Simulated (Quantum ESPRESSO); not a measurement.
# Bands by layer and vacuum level of monolayer T-PtS2, strain -3 %, part 2 of 4

How far below the vacuum do the levels of monolayer T-PtS2, strain -3 % lie, and where along the normal do they sit? Spin–orbit coupling is left out of the bands unless a step names it.

Quantum ESPRESSO 7.5; DFT, PBEsol, plane waves, ultrasoft GBRV pseudopotentials, scalar-relativistic.

So far, gap on the k-mesh (eV): step 2 (relaxing the atoms) 2.06.

## Step 3: Self-consistent run

The self-consistent run comes first.

Contents of scf.in:

```
&control
  calculation = 'scf'
  prefix = 'pes'
  outdir = './tmp'
  pseudo_dir = './pp'
  tprnfor = .true.
/
&system
  ibrav = 0
  nat = 3
  ntyp = 2
  ecutwfc = 40.0
  ecutrho = 200.0
  occupations = 'smearing'
  nbnd = 22
  smearing = 'fd'
  degauss = 0.00147
/
&electrons
  conv_thr = 1.8e-08
  mixing_beta = 0.3
  electron_maxstep = 120
  mixing_mode = 'local-TF'
/
ATOMIC_SPECIES
S 32.0600 s_pbesol_v1.4.uspp.F.UPF
Pt 195.0840 pt_pbesol_v1.4.uspp.F.UPF
CELL_PARAMETERS angstrom
 3.436903840 0.000000000 0.000000000
 -1.718451920 2.976444650 0.000000000
 0.000000000 0.000000000 17.287615990
ATOMIC_POSITIONS crystal
S 0.333333330 0.666666670 0.573531560
Pt 0.000000000 0.000000000 0.500000000
S 0.666666670 0.333333330 0.426468440
K_POINTS automatic
12 12 1 0 0 0
```

Command:

```bash
$ OMP_NUM_THREADS=1 mpirun -n 4 pw.x -nk 4 -in scf.in > scf.out
```

The program printed:

```text
[banner, memory and clock lines left out]
Program PWSCF v.7.5 starts

          URL

     Message from routine setup:
     using ibrav=0 with symmetry is DISCOURAGED, use correct ibrav instead

     G-vector sticks info

     bravais-lattice index     =            0
     lattice parameter (alat)  =       6.4948  a.u.
     unit-cell volume          =    1193.4299 (a.u.)^3
     number of atoms/cell      =            3
     number of atomic types    =            2
     number of electrons       =        28.00
     number of Kohn-Sham states=           22
     kinetic-energy cutoff     =      40.0000  Ry
     charge density cutoff     =     200.0000  Ry
     scf convergence threshold =      1.8E-08
     mixing beta               =       0.3000
     number of iterations used =            8  local-TF  mixing
     Exchange-correlation= SLA  PW   PSX  PSC
                           (   1   4  10   8   0   0   0)

     celldm(1)=   6.494807  celldm(2)=   0.000000  celldm(3)=   0.000000
     celldm(4)=   0.000000  celldm(5)=   0.000000  celldm(6)=   0.000000

     crystal axes: (cart. coord. in units of alat)
               a(1) = (   1.000000   0.000000   0.000000 )
               a(2) = (  -0.500000   0.866025   0.000000 )
               a(3) = (   0.000000   0.000000   5.029997 )

     reciprocal axes: (cart. coord. in units 2 pi/alat)
               b(1) = (  1.000000  0.577351 -0.000000 )
               b(2) = (  0.000000  1.154701  0.000000 )
               b(3) = (  0.000000 -0.000000  0.198807 )

     PseudoPot. # 1 for S  read from file:
     ./pp/s_pbesol_v1.4.uspp.F.UPF
     Pseudo is Ultrasoft + core correction, Zval =  6.0
     Generated by new atomic code, or converted to UPF format
     Using radial grid of  907 points,  6 beta functions with:
                l(1) =   0
                l(2) =   0
                l(3) =   1
                l(4) =   1
                l(5) =   2
                l(6) =   2
     Q(r) pseudized with  8 coefficients,  rinner =    1.300   1.300   1.300
                                                       1.300   1.300

     PseudoPot. # 2 for Pt read from file:
     ./pp/pt_pbesol_v1.4.uspp.F.UPF
     Pseudo is Ultrasoft + core correction, Zval = 16.0
     Generated by new atomic code, or converted to UPF format
     Using radial grid of  985 points,  6 beta functions with:
                l(1) =   0
                l(2) =   0
                l(3) =   1
                l(4) =   1
                l(5) =   2
                l(6) =   2
     Q(r) pseudized with  8 coefficients,  rinner =    1.300   1.300   1.300
                                                       1.300   1.300

     atomic species   valence    mass     pseudopotential
     S                 6.00    32.06000     S ( 1.00)
     Pt               16.00   195.08400     Pt( 1.00)

     12 Sym. Ops., with inversion, found

   Cartesian axes

     site n.     atom                  positions (alat units)
         1        S      tau(   1) = (  -0.0000000   0.5773500   2.8848620  )
         2        Pt     tau(   2) = (   0.0000000   0.0000000   2.5149985  )
         3        S      tau(   3) = (   0.5000000   0.2886750   2.1451350  )

     number of k points=    19  Fermi-Dirac smearing, width (Ry)=  0.0015
                       cart. coord. in units 2pi/alat
        k(    1) = (   0.0000000   0.0000000   0.0000000), wk =   0.0138889
        k(    2) = (   0.0000000   0.0962251   0.0000000), wk =   0.0833333
        k(    3) = (   0.0000000   0.1924502   0.0000000), wk =   0.0833333
        k(    4) = (   0.0000000   0.2886753   0.0000000), wk =   0.0833333
        k(    5) = (   0.0000000   0.3849004   0.0000000), wk =   0.0833333
        k(    6) = (   0.0000000   0.4811254   0.0000000), wk =   0.0833333
        k(    7) = (   0.0000000  -0.5773505   0.0000000), wk =   0.0416667
        k(    8) = (   0.0833333   0.1443376   0.0000000), wk =   0.0833333
        k(    9) = (   0.0833333   0.2405627   0.0000000), wk =   0.1666667
        k(   10) = (   0.0833333   0.3367878   0.0000000), wk =   0.1666667
        k(   11) = (   0.0833333   0.4330129   0.0000000), wk =   0.1666667
        k(   12) = (   0.0833333   0.5292380   0.0000000), wk =   0.1666667
        k(   13) = (   0.1666667   0.2886753   0.0000000), wk =   0.0833333
        k(   14) = (   0.1666667   0.3849004   0.0000000), wk =   0.1666667
        k(   15) = (   0.1666667   0.4811254   0.0000000), wk =   0.1666667
        k(   16) = (   0.1666667   0.5773505   0.0000000), wk =   0.0833333
        k(   17) = (   0.2500000   0.4330129   0.0000000), wk =   0.0833333
        k(   18) = (   0.2500000   0.5292380   0.0000000), wk =   0.1666667
        k(   19) = (   0.3333333   0.5773505   0.0000000), wk =   0.0277778

     Dense  grid:    57141 G-vectors     FFT dimensions: (  30,  30, 150)

     Smooth grid:    40697 G-vectors     FFT dimensions: (  27,  27, 135)

     Initial potential from superposition of free atoms

     starting charge      27.4999, renormalised to      28.0000

     negative rho (up, down):  1.815E-01 0.000E+00
     Starting wfcs are   20 randomized atomic wfcs +    2 random wfcs

     per-process dynamical memory:    48.6 Mb

     Self-consistent Calculation

     iteration #  1     ecut=    40.00 Ry     beta= 0.30
     Davidson diagonalization with overlap
     ethr =  1.00E-02,  avg # of iterations =  8.7

     negative rho (up, down):  1.741E-01 0.000E+00

     total energy              =    -258.76610289 Ry
     estimated scf accuracy    <       2.19179751 Ry

     iteration #  2     ecut=    40.00 Ry     beta= 0.30
     Davidson diagonalization with overlap
     ethr =  7.83E-03,  avg # of iterations =  1.0

     negative rho (up, down):  1.703E-01 0.000E+00

     total energy              =    -258.48725629 Ry
     estimated scf accuracy    <       0.84877674 Ry

     iteration #  3     ecut=    40.00 Ry     beta= 0.30
     Davidson diagonalization with overlap
     ethr =  3.03E-03,  avg # of iterations =  2.2

     negative rho (up, down):  1.770E-01 0.000E+00

     total energy              =    -258.65345684 Ry
     estimated scf accuracy    <       0.01852354 Ry

     iteration #  4     ecut=    40.00 Ry     beta= 0.30
     Davidson diagonalization with overlap
     ethr =  6.62E-05,  avg # of iterations =  7.3

     negative rho (up, down):  1.855E-01 0.000E+00

     total energy              =    -258.65789938 Ry
     estimated scf accuracy    <       0.00722798 Ry

     iteration #  5     ecut=    40.00 Ry     beta= 0.30
     Davidson diagonalization with overlap
     ethr =  2.58E-05,  avg # of iterations =  2.1

[...]
ethr =  2.53E-06,  avg # of iterations =  8.4

     negative rho (up, down):  1.786E-01 0.000E+00

     total energy              =    -258.65774818 Ry
     estimated scf accuracy    <       0.00020934 Ry

     iteration #  8     ecut=    40.00 Ry     beta= 0.30
     Davidson diagonalization with overlap
     ethr =  7.48E-07,  avg # of iterations =  5.3

     negative rho (up, down):  1.741E-01 0.000E+00

     total energy              =    -258.65752971 Ry
     estimated scf accuracy    <       0.00037476 Ry

     iteration #  9     ecut=    40.00 Ry     beta= 0.30
     Davidson diagonalization with overlap
     ethr =  7.48E-07,  avg # of iterations =  9.4

     negative rho (up, down):  1.724E-01 0.000E+00

     total energy              =    -258.65756622 Ry
     estimated scf accuracy    <       0.00001853 Ry

     iteration # 10     ecut=    40.00 Ry     beta= 0.30
     Davidson diagonalization with overlap
     ethr =  6.62E-08,  avg # of iterations =  6.7

     negative rho (up, down):  1.715E-01 0.000E+00

     total energy              =    -258.65753349 Ry
     estimated scf accuracy    <       0.00010917 Ry

     iteration # 11     ecut=    40.00 Ry     beta= 0.30
     Davidson diagonalization with overlap
     ethr =  6.62E-08,  avg # of iterations =  5.4

     negative rho (up, down):  1.715E-01 0.000E+00

     total energy              =    -258.65754806 Ry
     estimated scf accuracy    <       0.00000201 Ry

     iteration # 12     ecut=    40.00 Ry     beta= 0.30
     Davidson diagonalization with overlap
     ethr =  7.17E-09,  avg # of iterations =  1.1

     negative rho (up, down):  1.715E-01 0.000E+00

     total energy              =    -258.65754761 Ry
     estimated scf accuracy    <       0.00000242 Ry

     iteration # 13     ecut=    40.00 Ry     beta= 0.30
     Davidson diagonalization with overlap
     ethr =  7.17E-09,  avg # of iterations =  2.0

     negative rho (up, down):  1.715E-01 0.000E+00

     total energy              =    -258.65754797 Ry
     estimated scf accuracy    <       0.00000003 Ry

     iteration # 14     ecut=    40.00 Ry     beta= 0.30
     Davidson diagonalization with overlap
     ethr =  1.02E-10,  avg # of iterations =  4.1

     negative rho (up, down):  1.715E-01 0.000E+00

     total energy              =    -258.65754801 Ry
     estimated scf accuracy    <       0.00000002 Ry

     iteration # 15     ecut=    40.00 Ry     beta= 0.30
     Davidson diagonalization with overlap
     ethr =  7.60E-11,  avg # of iterations =  1.4

     negative rho (up, down):  1.715E-01 0.000E+00

     End of self-consistent calculation

          k = 0.0000 0.0000 0.0000 (  5165 PWs)   bands (ev):

   -54.2384 -54.2384 -54.2298 -15.7296 -13.4143  -7.0863  -7.0863  -7.0456
    -4.4088  -4.4088  -2.2969  -2.2270  -1.4199  -1.4199   2.1140   2.1140
     4.1162   4.4216   4.9759   4.9985   6.6089   6.8435

          k = 0.0000 0.0962 0.0000 (  5149 PWs)   bands (ev):

   -54.2406 -54.2390 -54.2295 -15.6305 -13.4285  -7.1021  -7.0294  -6.9516
    -4.5516  -4.4808  -2.6177  -2.0776  -1.3692  -1.3382   1.6315   1.9825
     4.2880   4.6307   5.1863   5.3501   6.7633   6.9412

          k = 0.0000 0.1925 0.0000 (  5125 PWs)   bands (ev):

   -54.2466 -54.2405 -54.2287 -15.3449 -13.4679  -7.1160  -6.8819  -6.6791
    -5.0260  -4.6178  -3.1445  -1.7858  -1.3338  -1.3082   0.8224   1.7389
     4.7092   5.0278   5.6676   5.8168   6.7127   7.2478

          k = 0.0000 0.2887 0.0000 (  5105 PWs)   bands (ev):

   -54.2549 -54.2426 -54.2276 -14.9137 -13.5196  -7.0936  -6.7158  -6.2993
    -5.7380  -4.6539  -3.4738  -1.8897  -1.5267  -1.4825   0.5807   1.6284
     5.0386   5.3658   5.7016   6.3010   7.0669   7.3958

          k = 0.0000 0.3849 0.0000 (  5097 PWs)   bands (ev):

   -54.2630 -54.2447 -54.2265 -14.4275 -13.5513  -7.2968  -6.6193  -6.3456
    -5.6759  -4.4479  -3.5840  -2.6424  -2.0014  -1.7796   1.0552   1.6940
     4.4412   6.0551   6.2634   6.4433   7.1555   7.9236

          k = 0.0000 0.4811 0.0000 (  5086 PWs)   bands (ev):

   -54.2690 -54.2462 -54.2257 -14.0696 -13.4987  -7.8704  -6.6015  -6.0978
    -5.3852  -3.9896  -3.4508  -3.3284  -2.6395  -2.3151   1.6123   1.8050
     4.1811   5.5183   6.9334   7.1230   8.0083   8.2498

          k = 0.0000-0.5774 0.0000 (  5054 PWs)   bands (ev):

   -54.2712 -54.2467 -54.2254 -13.9711 -13.4213  -8.1402  -6.6052  -5.7760
    -5.4701  -3.5693  -3.4885  -3.1996  -2.9757  -2.9580   1.8406   1.8534
     4.1899   5.2249   6.9833   7.8970   8.3859   8.5852

          k = 0.0833 0.1443 0.0000 (  5131 PWs)   bands (ev):

   -54.2446 -54.2402 -54.2290 -15.4379 -13.4554  -7.1073  -6.9380  -6.7680
    -4.7552  -4.6947  -3.0154  -1.8519  -1.3306  -1.3008   1.1243   1.6601
     4.5813   4.9084   5.5240   5.9497   6.7602   7.1025

          k = 0.0833 0.2406 0.0000 (  5125 PWs)   bands (ev):

[...]
5.0777   5.3415   6.0059   6.0807   6.9694   7.3552

          k = 0.0833 0.3368 0.0000 (  5110 PWs)   bands (ev):

[...]
5.0639   5.8046   6.0802   6.7251   7.0739   7.7273

          k = 0.0833 0.4330 0.0000 (  5082 PWs)   bands (ev):

[...]
4.5596   6.1364   6.6756   6.8509   7.6267   8.1732

          k = 0.0833 0.5292 0.0000 (  5066 PWs)   bands (ev):

[...]
4.4235   5.6938   7.1584   7.6654   8.2630   8.3579

          k = 0.1667 0.2887 0.0000 (  5105 PWs)   bands (ev):

[...]
5.6201   5.7765   6.0482   6.6827   7.3361   7.7479

          k = 0.1667 0.3849 0.0000 (  5092 PWs)   bands (ev):

[...]
5.4033   6.2620   6.5061   7.3556   7.5623   7.9412

          k = 0.1667 0.4811 0.0000 (  5087 PWs)   bands (ev):

[...]
5.0526   6.4844   7.1478   7.5802   8.1421   8.5985

          k = 0.1667 0.5774 0.0000 (  5086 PWs)   bands (ev):

   -54.2685 -54.2518 -54.2251 -13.8089 -13.4692  -7.8022  -6.7851  -5.8282
    -5.1889  -4.8161  -3.7328  -3.5755  -2.4610  -2.0414   1.0090   1.5702
     4.9827   6.3871   7.5937   7.8620   8.1882   8.7629

          k = 0.2500 0.4330 0.0000 (  5079 PWs)   bands (ev):

   -54.2651 -54.2529 -54.2254 -13.8399 -13.6053  -7.3021  -6.8262  -6.0624
    -5.3419  -5.2955  -3.3942  -3.3304  -2.5800  -1.5196   0.5296   1.5436
     5.5752   6.3714   7.3591   7.9915   8.2486   8.3098

          k = 0.2500 0.5292 0.0000 (  5088 PWs)   bands (ev):

   -54.2655 -54.2563 -54.2250 -13.6675 -13.5444  -7.3974  -6.8543  -6.2796
    -5.1048  -5.0592  -3.7763  -3.6760  -2.2941  -1.7862   0.6946   1.3259
     5.4721   6.9357   7.5503   8.3090   8.6763   8.7518

          k = 0.3333 0.5774 0.0000 (  5094 PWs)   bands (ev):

   -54.2616 -54.2615 -54.2249 -13.5643 -13.5643  -6.9623  -6.8812  -6.8812
    -4.9753  -4.9753  -3.8965  -3.8588  -1.9707  -1.9707   0.9127   0.9127
     5.5695   7.5857   7.5857   8.2401   8.5846   9.1742

     the Fermi energy is    -0.6016 ev

!    total energy              =    -258.65754802 Ry
     estimated scf accuracy    <          2.5E-09 Ry
     smearing contrib. (-TS)   =      -0.00000000 Ry
     internal energy E=F+TS    =    -258.65754802 Ry

     The total energy is F=E-TS. E is the sum of the following terms:
     one-electron contribution =   -1003.22012641 Ry
     hartree contribution      =     505.07652150 Ry
     xc contribution           =     -73.40068066 Ry
     ewald contribution        =     312.88673755 Ry

     convergence has been achieved in  15 iterations

     negative rho (up, down):  1.715E-01 0.000E+00

     Forces acting on atoms (cartesian axes, Ry/au):

     atom    1 type  1   force =    -0.00000000    0.00000000    0.00218352
     atom    2 type  2   force =    -0.00000000    0.00000000    0.00000000
     atom    3 type  1   force =    -0.00000000   -0.00000000   -0.00218352

     Total force =     0.003088     Total SCF correction =     0.000060

     XML data file, charge density, pseudopotentials, collected wavefunctions

                                        0.00s GPU  (     363 calls)
```

Run time: 29 s. Hardware: 4 MPI ranks of Arm Neoverse V1, shared host.

Numbers from this step:

```yaml
free_energy: -3519.2152 eV
fermi_energy: -0.6016 eV
gap_on_the_k_mesh: 1.830 eV
```

## Step 4: Planar potential and vacuum level

pp.x writes the bare plus Hartree potential and average.x takes its planar mean, whose flat part in the vacuum is the vacuum level.

Contents of pp.in:

```
&inputpp
  prefix = 'pes'
  outdir = './tmp'
  filplot = 'v.dat'
  plot_num = 11
/
```

Contents of average.in:

```
1
v.dat
1.0
400
3
3.779
```

Command:

```bash
$ OMP_NUM_THREADS=1 pp.x -in pp.in > pp.out
$ OMP_NUM_THREADS=1 average.x < average.in > average.out
```

The program printed:

```text
[banner, memory and clock lines left out]
Program POST-PROC v.7.5 starts

          URL

     ./tmp/pes.save/

     IMPORTANT: XC functional enforced from input :
     Exchange-correlation= PBESOL
                           (   1   4  10   8   0   0   0)
     Any further DFT definition will be discarded
     Please, verify this is what you really want

     G-vector sticks info

     negative rho (up, down):  1.715E-01 0.000E+00

     Calling punch_plot, plot_num =  11
     Writing data to file  v.dat
     Message from routine chdens:
     namelist plot not found or invalid, exiting
```

The job ended after 1.9 s (1 MPI rank).

Numbers from this step:

```yaml
ionisation_potential_upper_face: 6.314 eV
upper_vacuum_level_less_the_lowest_empty_level_kohn_sham_affinity: 4.484 eV
ionisation_potential_lower_face: 6.314 eV
```

From the valence-band maximum. The planar mean, electrostatic potential by z:

z (Å), planar mean, electrostatic potential (eV) and a bar from the least value:
```
      0.0        6.3 ##############################
      0.5        6.3 ##############################
      1.0        6.3 ##############################
      1.5        6.3 ##############################
      2.0        6.3 ##############################
      2.5        6.3 ##############################
      3.0        6.3 ##############################
      3.5        6.3 ##############################
      4.0        6.3 ##############################
      4.5        6.3 ##############################
      5.0        6.3 ##############################
      5.5        6.2 ##############################
      6.0        5.7 #############################
      6.5        3.4 ##########################
      7.0       -5.6 #############
      7.5      -11.1 ######
      8.0       -8.8 #########
      8.5      -15.1 
      9.0      -13.0 ###
      9.5       -8.8 #########
     10.0      -10.6 ######
     10.5       -0.7 ####################
     11.0        4.8 ############################
     11.5        6.0 ##############################
     12.0        6.2 ##############################
     12.5        6.3 ##############################
     13.0        6.3 ##############################
     13.5        6.3 ##############################
     14.0        6.3 ##############################
     14.5        6.3 ##############################
     15.0        6.3 ##############################
     15.5        6.3 ##############################
     16.0        6.3 ##############################
     16.5        6.3 ##############################
     17.0        6.3 ##############################
```

[end of part 2 of 4]

[Logs are printed without paths, hosts, clocks, repeated set-up lines and the standing remarks that a program may print on its own settings, such as how far it seeks lower states.]

[Hosts, paths, dates, database ids (printed as entryN), source tags and the programs' standing remarks are cut or masked in the printed files.]

[Maps of the electrostatic potential energy from the unnamed code leave out the sawtooth potential of an applied field or a dipole correction, so their vacuum need not be flat; work functions include it.]
